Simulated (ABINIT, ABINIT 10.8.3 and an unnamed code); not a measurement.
# Excitons of RbHO (P2_1/m) on ever denser meshes

How far does the k mesh set the exciton binding of RbHO (P2_1/m)?

Calculated with ABINIT 10.8.3 and the unnamed code; LDA and many-body steps on it, plane waves.

## (1) The structure

The structure is monoclinic, space group P2_1/m (No. 11). The conventional cell has a = 4.172 Å, b = 4.156 Å, c = 5.952 Å, α = 90.00°, β = 104.16°, γ = 90.00°. Rb has 4 H at 2.78 to 3.17 Å and 6 O at 2.78 to 3.31 Å nearest. Nearest to H lie 3 O at 0.97 to 2.76 Å and 2 H at 2.26 Å and 4 Rb at 2.78 to 3.17 Å. Nearest to O lie 3 H at 0.97 to 2.76 Å and 6 Rb at 2.78 to 3.31 Å. Farther neighbours and most contacts between anions are not listed.

The cell and positions are those that the Materials Project relaxed with its own functionals (PBE, PBE+U or r2SCAN), kept fixed.

## (2) Empty states on the mesh, 2×2×2 mesh, 71 bands

This step: ABINIT 10.8.3; DFT, LDA, plane waves, norm-conserving pseudopotentials.

The sums over transitions need many empty states on a uniform mesh; this step solves for them.

File run.abi:

```
acell 3*1.0 Angstrom
rprim 
  4.172359117500 0.000000000000 0.000000000000
  0.000000000000 4.156202050000 0.000000000000
  -1.455681873500 0.000000000000 5.771725941300
ntypat 3
znucl 37 1 8
natom 6
typat 1 1 2 2 3 3
xred 
  0.173336760000 0.250000000000 0.288281310000
  0.826663240000 0.750000000000 0.711718690000
  0.477848900000 0.250000000000 0.922349690000
  0.522151100000 0.750000000000 0.077650310000
  0.329041530000 0.250000000000 0.769892590000
  0.670958470000 0.750000000000 0.230107410000
pp_dirpath "pseudos"
pseudos "Rb.upf, H.upf, O.upf"
ecut 36
ngkpt 2 2 2
nshiftk 1
shiftk 0 0 0
kptopt 1
chksymbreak 0
iscf -2
irdden 1
istwfk *1
nband 71
nbdbuf 6
tolwfr 1e-09
nstep 60
prtvol 0
indata_prefix "in"
outdata_prefix "out"
tmpdata_prefix "tmp"
```

Launch:

```
> OMP_NUM_THREADS=1 mpirun -n 4 abinit run.abi > log
```

Numbers of over 12 decimals in the logs are rounded to 6 here.

The log of the run:

```text
.Version 10.8.3 of ABINIT. v10.8.2 released Aug 2026.

 Symmetries : space group P2_1/m (# 11); Bravais mP (primitive monocl.)
[... echo of the input left out ...]
== DATASET  1 ==================================================================
-   mpi_nproc: 4, omp_nthreads: 1 (-1 if OMP is not activated)

--- !DatasetInfo
iteration_state: {dtset: 1, }
dimensions: {natom: 6, nkpt: 8, mband: 71, nsppol: 1, nspinor: 1, nspden: 1, mpw: 7000, }
cutoff_energies: {ecut:  36.0, pawecutdg:  -1.0, }
[...]
0.89260    0.90762    0.93107    0.94494    0.95843    0.99953    0.99988    1.04598
   1.06240    1.08704    1.10559    1.11473    1.14005    1.14312    1.14340    1.18204
   1.18214    1.19217    1.23602    1.23945    1.25599    1.31972    1.32633
 prteigrs : prtvol=0 or 1, do not print more k-points.

== END DATASET(S) ==============================================================
================================================================================

 -outvars: echo values of variables after computation  --------
            nband          71
             nkpt           8
          spgroup          11
 [... the other variables as echoed above ...]

 Calculation completed.
```

Elapsed: 18 s, on 4 MPI ranks of Intel Xeon 6975P-C (Granite Rapids), shared host; peak memory 0.4 GiB.

Numbers from this step:

```yaml
gap: 3.002 eV
k_of_the_valence_top: 0, 0, 0.5
k_of_the_conduction_bottom: 0, 0, 0
least_direct_gap: 3.062 eV
k_points_computed: 8
lowest_point_of_the_top_converged_band_above_the_valence_top: 31.35 eV
```

On this mesh the gap is 3.002 eV.

The density comes from a self-consistent run that is not shown.

## (3) Screening, 2×2×2 mesh, 65 bands, screening to 98 eV

The RPA dielectric matrix is built and inverted for each q.

This step: RPA screening on LDA, plane waves, norm-conserving pseudopotentials.

run.abi, as its differences from that of step 2:

```diff
@@ -24,10 +24,11 @@
 chksymbreak 0
-iscf -2
-irdden 1
 istwfk *1
-nband 71
-nbdbuf 6
-tolwfr 1e-09
-nstep 60
-prtvol 0
+occopt 1
+irdwfk 1
+optdriver 3
+nband 65
+ecuteps 3.6
+inclvkb 2
+awtr 1
+symchi 1
 indata_prefix "in"
```

The log of the run:

```text
.Version 10.8.3 of ABINIT. v10.8.2 released Aug 2026.

 Symmetries : space group P2_1/m (# 11); Bravais mP (primitive monocl.)
[... echo of the input left out ...]
== DATASET  1 ==================================================================
-   mpi_nproc: 4, omp_nthreads: 1 (-1 if OMP is not activated)

--- !DatasetInfo
iteration_state: {dtset: 1, }
dimensions: {natom: 6, nkpt: 8, mband: 65, nsppol: 1, nspinor: 1, nspden: 1, mpw: 7000, }
cutoff_energies: {ecut:  36.0, pawecutdg:  -1.0, }
[...]
--------------------------------------------------------------------------------
[... chi0 elements left out ...]
 For q-point:  0.000010 0.000020 0.000030
  dielectric constant =   2.5319
  dielectric constant without local fields =   2.8572

  Average fulfillment of the sum rule on Im[epsilon] for q-point    1 :     49.57  [%]
[... wings left out ...]
  q-point number  2        q = ( 0.500000, 0.000000, 0.000000) [r.l.u.]
--------------------------------------------------------------------------------
[... chi0 elements left out ...]
  Average fulfillment of the sum rule on Im[epsilon] for q-point    2 :     57.55  [%]

 [... 6 further q-points ...]
```

The job ended after 14 s (4 MPI ranks; peak memory 0.94 GiB).

Numbers from this step:

```
ε∞ with local fields, on this mesh, along the program's q direction : 2.532
the same without local fields                                       : 2.857
plasma frequency                                                    : 21.00 eV
plane waves in the screening matrix                                 : 227
```

Local fields lower ε∞ by 11 %. On a Γ-centred mesh this coarse the value itself is usually too large, while a short band sum pulls it down.

## (4) Self-energy, 2×2×2 mesh, 65 bands, screening to 98 eV

The self-energy is evaluated for the states that the input lists, and the levels follow from it, in one-shot runs by the linearised quasiparticle equation.

This step: G0W0 on LDA, plane waves, norm-conserving pseudopotentials.

run.abi, as its differences from that of step 3:

```diff
@@ -27,8 +27,17 @@
 irdwfk 1
-optdriver 3
+optdriver 4
 nband 65
+gwcalctyp 0
+ecutsigx 36
+symsigma 1
+nkptgw 2
+kptgw 
+  0.0000000000 0.0000000000 0.5000000000
+  0.0000000000 0.0000000000 0.0000000000
+bdgw 
+  15 18
+  15 18
 ecuteps 3.6
-inclvkb 2
-awtr 1
-symchi 1
+irdscr 1
+ppmodel 1
 indata_prefix "in"
```

The log of the run:

```text
.Version 10.8.3 of ABINIT. v10.8.2 released Aug 2026.

 Symmetries : space group P2_1/m (# 11); Bravais mP (primitive monocl.)
[... echo of the input left out ...]
== DATASET  1 ==================================================================
-   mpi_nproc: 4, omp_nthreads: 1 (-1 if OMP is not activated)

--- !DatasetInfo
iteration_state: {dtset: 1, }
dimensions: {natom: 6, nkpt: 8, mband: 65, nsppol: 1, nspinor: 1, nspden: 1, mpw: 7000, }
cutoff_energies: {ecut:  36.0, pawecutdg:  -1.0, }
[...]
Band     E0 <VxcDFT>   SigX SigC(E0)      Z dSigC/dE  Sig(E)    E-E0       E
[...]
17   2.739  -9.012  -4.345  -2.689   0.872  -0.146  -7.286   1.726   4.465
       18   4.797  -8.030  -3.254  -2.622   0.878  -0.138  -6.138   1.892   6.689

== END DATASET(S) ==============================================================
================================================================================

 -outvars: echo values of variables after computation  --------
           etotal      0.0000000000E+00
            nband          65
             nkpt           8
          spgroup          11
 [... the other variables as echoed above ...]

 Calculation completed.
```

Wall time 4.8 s (4 MPI ranks); peak memory 0.73 GiB.

This step gave:

```
G0W0 gap on the points computed              : 5.515 eV
starting gap on the mesh                     : 3.002 eV
k of the valence top                         : 0, 0, 0.5
k of the conduction bottom                   : 0, 0, 0
least direct G0W0 gap on the computed points : 5.584 eV
```

The gap on the mesh goes from 3.00 eV to 5.51 eV, a correction of +2.51 eV.

The gap opens by 2.513 eV; the next steps shift the empty bands rigidly by 2.513 eV.

## (5) Excitons

Light makes an electron and a hole together. The Bethe-Salpeter equation adds their screened attraction and their exchange, in a window of bands around the gap.

This step: Bethe-Salpeter equation on LDA with a scissors shift, plane waves, norm-conserving pseudopotentials.

run.abi, as its differences from that of step 4:

```diff
@@ -27,17 +27,17 @@
 irdwfk 1
-optdriver 4
-nband 65
-gwcalctyp 0
-ecutsigx 36
-symsigma 1
-nkptgw 2
-kptgw 
-  0.0000000000 0.0000000000 0.5000000000
-  0.0000000000 0.0000000000 0.0000000000
-bdgw 
-  15 18
-  15 18
+optdriver 99
+bs_calctype 1
+mbpt_sciss 2.513 eV
+bs_loband 11
+nband 22
+bs_exchange_term 1
+bs_coulomb_term 11
+bs_coupling 0
+bs_algorithm 1
+bs_freq_mesh 0 12 0.1 eV
+zcut 0.15 eV
 ecuteps 3.6
+ecutwfn 18
+inclvkb 2
 irdscr 1
-ppmodel 1
 indata_prefix "in"
```

The log of the run:

```text
.Version 10.8.3 of ABINIT. v10.8.2 released Aug 2026.

 Symmetries : space group P2_1/m (# 11); Bravais mP (primitive monocl.)
[... echo of the input left out ...]
== DATASET  1 ==================================================================
-   mpi_nproc: 4, omp_nthreads: 1 (-1 if OMP is not activated)

--- !DatasetInfo
iteration_state: {dtset: 1, }
dimensions: {natom: 6, nkpt: 8, mband: 22, nsppol: 1, nspinor: 1, nspden: 1, mpw: 2483, }
cutoff_energies: {ecut:  18.0, pawecutdg:  -1.0, }
electrons: {nelect:   3.20000000E+01, charge:   0.00000000E+00, occopt:   1.00000000E+00, tsmear:   1.00000000E-02, }

 Exciton: Calculation of dielectric properties by solving the Bethe-Salpeter equation
 in frequency domain and reciprocal space on a transitions basis set.
 Based on a program developed by L. Reining, V. Olevano, F. Sottile,
 S. Albrecht, and G. Onida. Incorporated in ABINIT by M. Giantomassi.

.Using double precision arithmetic ; gwpc =  8

[... cell and pseudopotentials left out ...]
--------------------------------------------------------------------------------

 ==== K-mesh for the wavefunctions ====
 Number of points in the irreducible wedge :     8
[... list of points left out ...]
 Together with  4 symmetry operations and time-reversal symmetry
 yields     8 points in the full Brillouin Zone.

 ==== Q-mesh for the screening function ====
 Number of points in the irreducible wedge :     8
[... list of points left out ...]
 Together with  4 symmetry operations and time-reversal symmetry
 yields     8 points in the full Brillouin Zone.

 vcoul_init : cutoff-mode = AUXILIARY_FUNCTION
 q-points for optical limit:   1
     1)      0.000010    0.000020    0.000030
 setmesh: FFT mesh size selected  =    24x   24x   32
          total number of points  =        18432

 ==== Fundamental parameters for the solution of the Bethe-Salpeter equation: ====
 Algorithm: Direct diagonalization.
 Dimension of the v, W matrices,  npweps  = 227
 Cutoff for the wavefunctions,    npwwfn  = 2483
 Number of k-points in the IBZ,   nkibz   = 8
 Highest empty band included,     nband   = 22
 === Spin UP ===
 Number of resonant transitions          288
 Lowest occupied state                   11
 Highest occupied state                  16
 Lowest unoccupied state                 17
 Highest unoccupied state                22
 Minimum frequency [eV]           Emin    =   0.00
 Maximum frequency [eV]           Emax    =  12.00
 Frequency step [eV]              dE      =   0.10
 Lorentzian broadening [eV]       eta     =   0.15
 RPA L0 with KS energies and KS wavefunctions
 Scissors operator energy [eV] =          2.51
 Local fields effects (v term) included
 Excitonic effects (W term) included
 Full W_GG' included
 W is read from an external SCR file
 Resonant-only calculation (Hermitian case)

 Calculating epsilon_Macro(q-->0,w), along the following directions:
 q = (  1.216773  0.000000  0.000000) [r.l.u.]
 q = (  0.000000  1.250016  0.000000) [r.l.u.]
 q = (  0.000000  0.000000  1.735900) [r.l.u.]
 q = (  1.254876  0.000000 -0.437810) [r.l.u.]
 q = (  0.000000  1.250016  0.000000) [r.l.u.]
 q = (  0.000000  0.000000  1.735900) [r.l.u.]
 Number of electrons calculated from density =   31.9808; Expected =   32.0000
 average of density, n =  0.047349
 r_s =    1.7147
 omega_plasma =   20.9899 [eV]

. Writing resonant excitonic Hamiltonian on file out_BSR; file size=   0.00 [Gb].
 Direct diagonalization of the resonant excitonic Hamiltonian, Matrix size= 288
. Using LAPACK sequential version.
 Excitonic eigenvalues in eV up to n=   32
   3.96472   4.07948   4.27470   4.30447   5.60892   5.86144   5.92926   5.97112
   6.06573   6.09093   6.12544   6.21508   6.28165   6.29881   6.37459   6.39171
   6.40728   6.48760   6.52603   6.52698   6.55488   6.61631   6.67203   6.68233
   6.70923   6.78778   6.85255   6.88321   6.90638   6.94227   6.95999   7.01380

 First excitonic eigenvalue=    3.96 [eV]
 Last  excitonic eigenvalue=   14.67 [eV]

 GW  direct gap       5.58  0.00 [eV]
 EXC direct gap       3.96  0.00 [eV]
 EXC binding energy   1.61  0.00 [eV]

 Excitonic eigenvalues up to the GW energy gap [eV]
  1 (  3.96  0.00)
  2 (  4.08  0.00)
  3 (  4.27  0.00)
  4 (  4.30  0.00)

 Macroscopic dielectric function:
 omega [eV] <KS_RPA_nlf>  <GW_RPA_nlf>  <BSE>
   0.0000   1.9448   0.0000   1.6515   0.0000   1.8957   0.0000
   0.1000   1.9452   0.0012   1.6516   0.0003   1.8960   0.0009
   0.2000   1.9464   0.0024   1.6519   0.0006   1.8969   0.0018
   0.3000   1.9484   0.0037   1.6524   0.0009   1.8984   0.0027
   0.4000   1.9513   0.0049   1.6531   0.0012   1.9005   0.0037
   0.5000   1.9549   0.0062   1.6540   0.0015   1.9033   0.0046
   0.6000   1.9595   0.0076   1.6552   0.0018   1.9067   0.0056
   0.7000   1.9650   0.0090   1.6565   0.0021   1.9107   0.0066
   0.8000   1.9715   0.0106   1.6580   0.0025   1.9155   0.0077
   0.9000   1.9790   0.0122   1.6598   0.0028   1.9210   0.0088

 Writing KS-RPA macroscopic dielectric function without local fields to file: out_RPA_NLF_MDF
 Writing GW-RPA macroscopic dielectric function without local fields to file: out_GW_NLF_MDF
 Writing EXC Macroscopic dielectric function to file: out_EXC_MDF

== END DATASET(S) ==============================================================
================================================================================

 -outvars: echo values of variables after computation  --------
           etotal      0.0000000000E+00
            nband          22
             nkpt           8
          spgroup          11
 [... the other variables as echoed above ...]

 Calculation completed.
```

The job ended after 5.2 s (4 MPI ranks; peak memory 0.45 GiB).

This step gave:

| Quantity | Value |
| --- | --- |
| direct gap of the transition levels | 5.575 eV |
| transitions in the window | 288 |
| first strong exciton (over a fiftieth of the strongest listed) | 3.965 eV |
| lowest state | 3.965 eV |
| binding of the lowest state below the direct gap | 1.611 eV |
| Coulomb term of one mesh cell | 1.739 eV |

The binding is 0.93 times the screened Coulomb term of one mesh cell (1.74 eV), so it is not shown settled.

The lowest state lies at 3.965 eV, 1.611 eV under the direct gap.

Lines within 3 meV are set at the lowest of them, and the highest group, which the list may cut short, is left out. Exciton lines, with heights relative to the strongest:

| position (eV) | oscillator strength, relative |
| --- | --- |
| 3.965 | 100 |
| 4.080 | 2.8 |
| 4.275 | 82 |
| 4.304 | 1.6 |
| 5.609 | 25 |
| 5.861 | 2.5 |
| 5.929 | 23 |
| 5.971 | 0.1 |
| 6.066 | 1.0 |
| 6.091 | 10 |
| 6.125 | 20 |
| 6.215 | 0.5 |
| 6.282 | 1.1 |
| 6.299 | 0.1 |
| 6.375 | 5.2 |

The ε₂ has structure finer than the step of the table below, so its rows give means over 0.25 eV, whole bins alone (the curve runs from 0 to 11.9 eV). Peaks (eV: height): BSE 4.000: 3.07, 6.100: 1.40, 6.800: 1.48, 7.600: 2.06, 10.200: 1.17; no electron-hole interaction 5.600: 1.77, 7.100: 1.05, 8.100: 1.68, 9.200: 2.01, 9.800: 1.93, 11.700: 1.63; Kohn-Sham, no shift 3.100: 1.74, 4.600: 1.08, 5.600: 1.68, 6.700: 2.01, 7.300: 1.92, 9.200: 1.63, 10.200: 1.13.

Mean over the three Cartesian directions of q; broadening 0.15 eV; transition window only. Limits: finite bands, cutoff and mesh; no spin-orbit coupling; coarse k mesh; exciton not shown settled in the k mesh. The ε₂ by photon energy; means over each step:

| photon energy (eV) | BSE | no electron-hole interaction | Kohn-Sham, no shift |
| --- | --- | --- | --- |
| 0.25 | 0.00234 | 7.8e-4 | 0.00315 |
| 0.50 | 0.00480 | 0.00156 | 0.00645 |
| 0.75 | 0.00740 | 0.00238 | 0.0101 |
| 1.00 | 0.0103 | 0.00322 | 0.0145 |
| 1.25 | 0.0137 | 0.00411 | 0.0200 |
| 1.50 | 0.0177 | 0.00507 | 0.0273 |
| 1.75 | 0.0227 | 0.00613 | 0.0379 |
| 2.00 | 0.0292 | 0.00733 | 0.0549 |
| 2.25 | 0.0381 | 0.00868 | 0.0864 |
| 2.50 | 0.0511 | 0.0102 | 0.161 |
| 2.75 | 0.0713 | 0.0121 | 0.422 |
| 3.00 | 0.107 | 0.0143 | 1.32 |
| 3.25 | 0.179 | 0.0171 | 1.55 |
| 3.50 | 0.380 | 0.0207 | 0.885 |
| 3.75 | 1.24 | 0.0255 | 0.306 |
| 4.00 | 2.69 | 0.0321 | 0.210 |
| 4.25 | 2.44 | 0.0420 | 0.282 |
| 4.50 | 1.07 | 0.0582 | 0.726 |
| 4.75 | 0.384 | 0.0881 | 0.889 |
| 5.00 | 0.257 | 0.158 | 0.832 |
| 5.25 | 0.303 | 0.399 | 0.955 |
| 5.50 | 0.676 | 1.28 | 1.49 |
| 5.75 | 0.975 | 1.56 | 1.38 |
| 6.00 | 1.29 | 0.938 | 0.968 |
| 6.25 | 1.12 | 0.321 | 0.990 |
| 6.50 | 1.24 | 0.213 | 1.44 |
| 6.75 | 1.46 | 0.275 | 1.82 |
| 7.00 | 1.15 | 0.697 | 1.49 |
| 7.25 | 0.888 | 0.899 | 1.79 |
| 7.50 | 1.48 | 0.835 | 1.62 |
| 7.75 | 1.71 | 0.937 | 1.31 |
| 8.00 | 1.35 | 1.47 | 1.04 |
| 8.25 | 1.21 | 1.41 | 0.698 |
| 8.50 | 1.13 | 0.977 | 0.531 |
| 8.75 | 0.872 | 0.986 | 0.573 |
| 9.00 | 0.608 | 1.40 | 1.07 |
| 9.25 | 0.513 | 1.84 | 1.49 |
| 9.50 | 0.500 | 1.49 | 1.21 |
| 9.75 | 0.631 | 1.77 | 0.839 |
| 10.00 | 1.02 | 1.64 | 0.696 |
| 10.25 | 1.14 | 1.32 | 1.02 |
| 10.50 | 0.962 | 1.06 | 0.636 |
| 10.75 | 0.582 | 0.710 | 0.671 |
| 11.00 | 0.574 | 0.540 | 0.436 |
| 11.25 | 0.670 | 0.563 | 0.345 |
| 11.50 | 0.455 | 1.03 | 0.289 |
| 11.75 | 0.357 | 1.50 | 0.214 |

(Part 1 of 3 ends here.)

[Paths, hosts, dates, memory and timing lines, banners, echoed tables and standing remarks are left out of the program output.]

[Logs are printed without paths, hosts, clocks, repeated set-up lines and the standing remarks that a program may print on its own settings, such as how far it seeks lower states.]

[Runs of the session that timed out or met a known fault of the program may be left out.]

[Hosts, paths, dates, database ids (printed as entryN), source tags and the programs' standing remarks are cut or masked in the printed files.]

[G0W0 gaps are taken among the corrected bands and points alone; a level outside them can change the order at an edge.]

[Where the unnamed code stands beside ABINIT at settings called matched, ABINIT's density can come from a denser mesh and the files from another edition; pairs whose starting gaps differed by over 0.03 eV were left out, so agreement reads better than it is.]
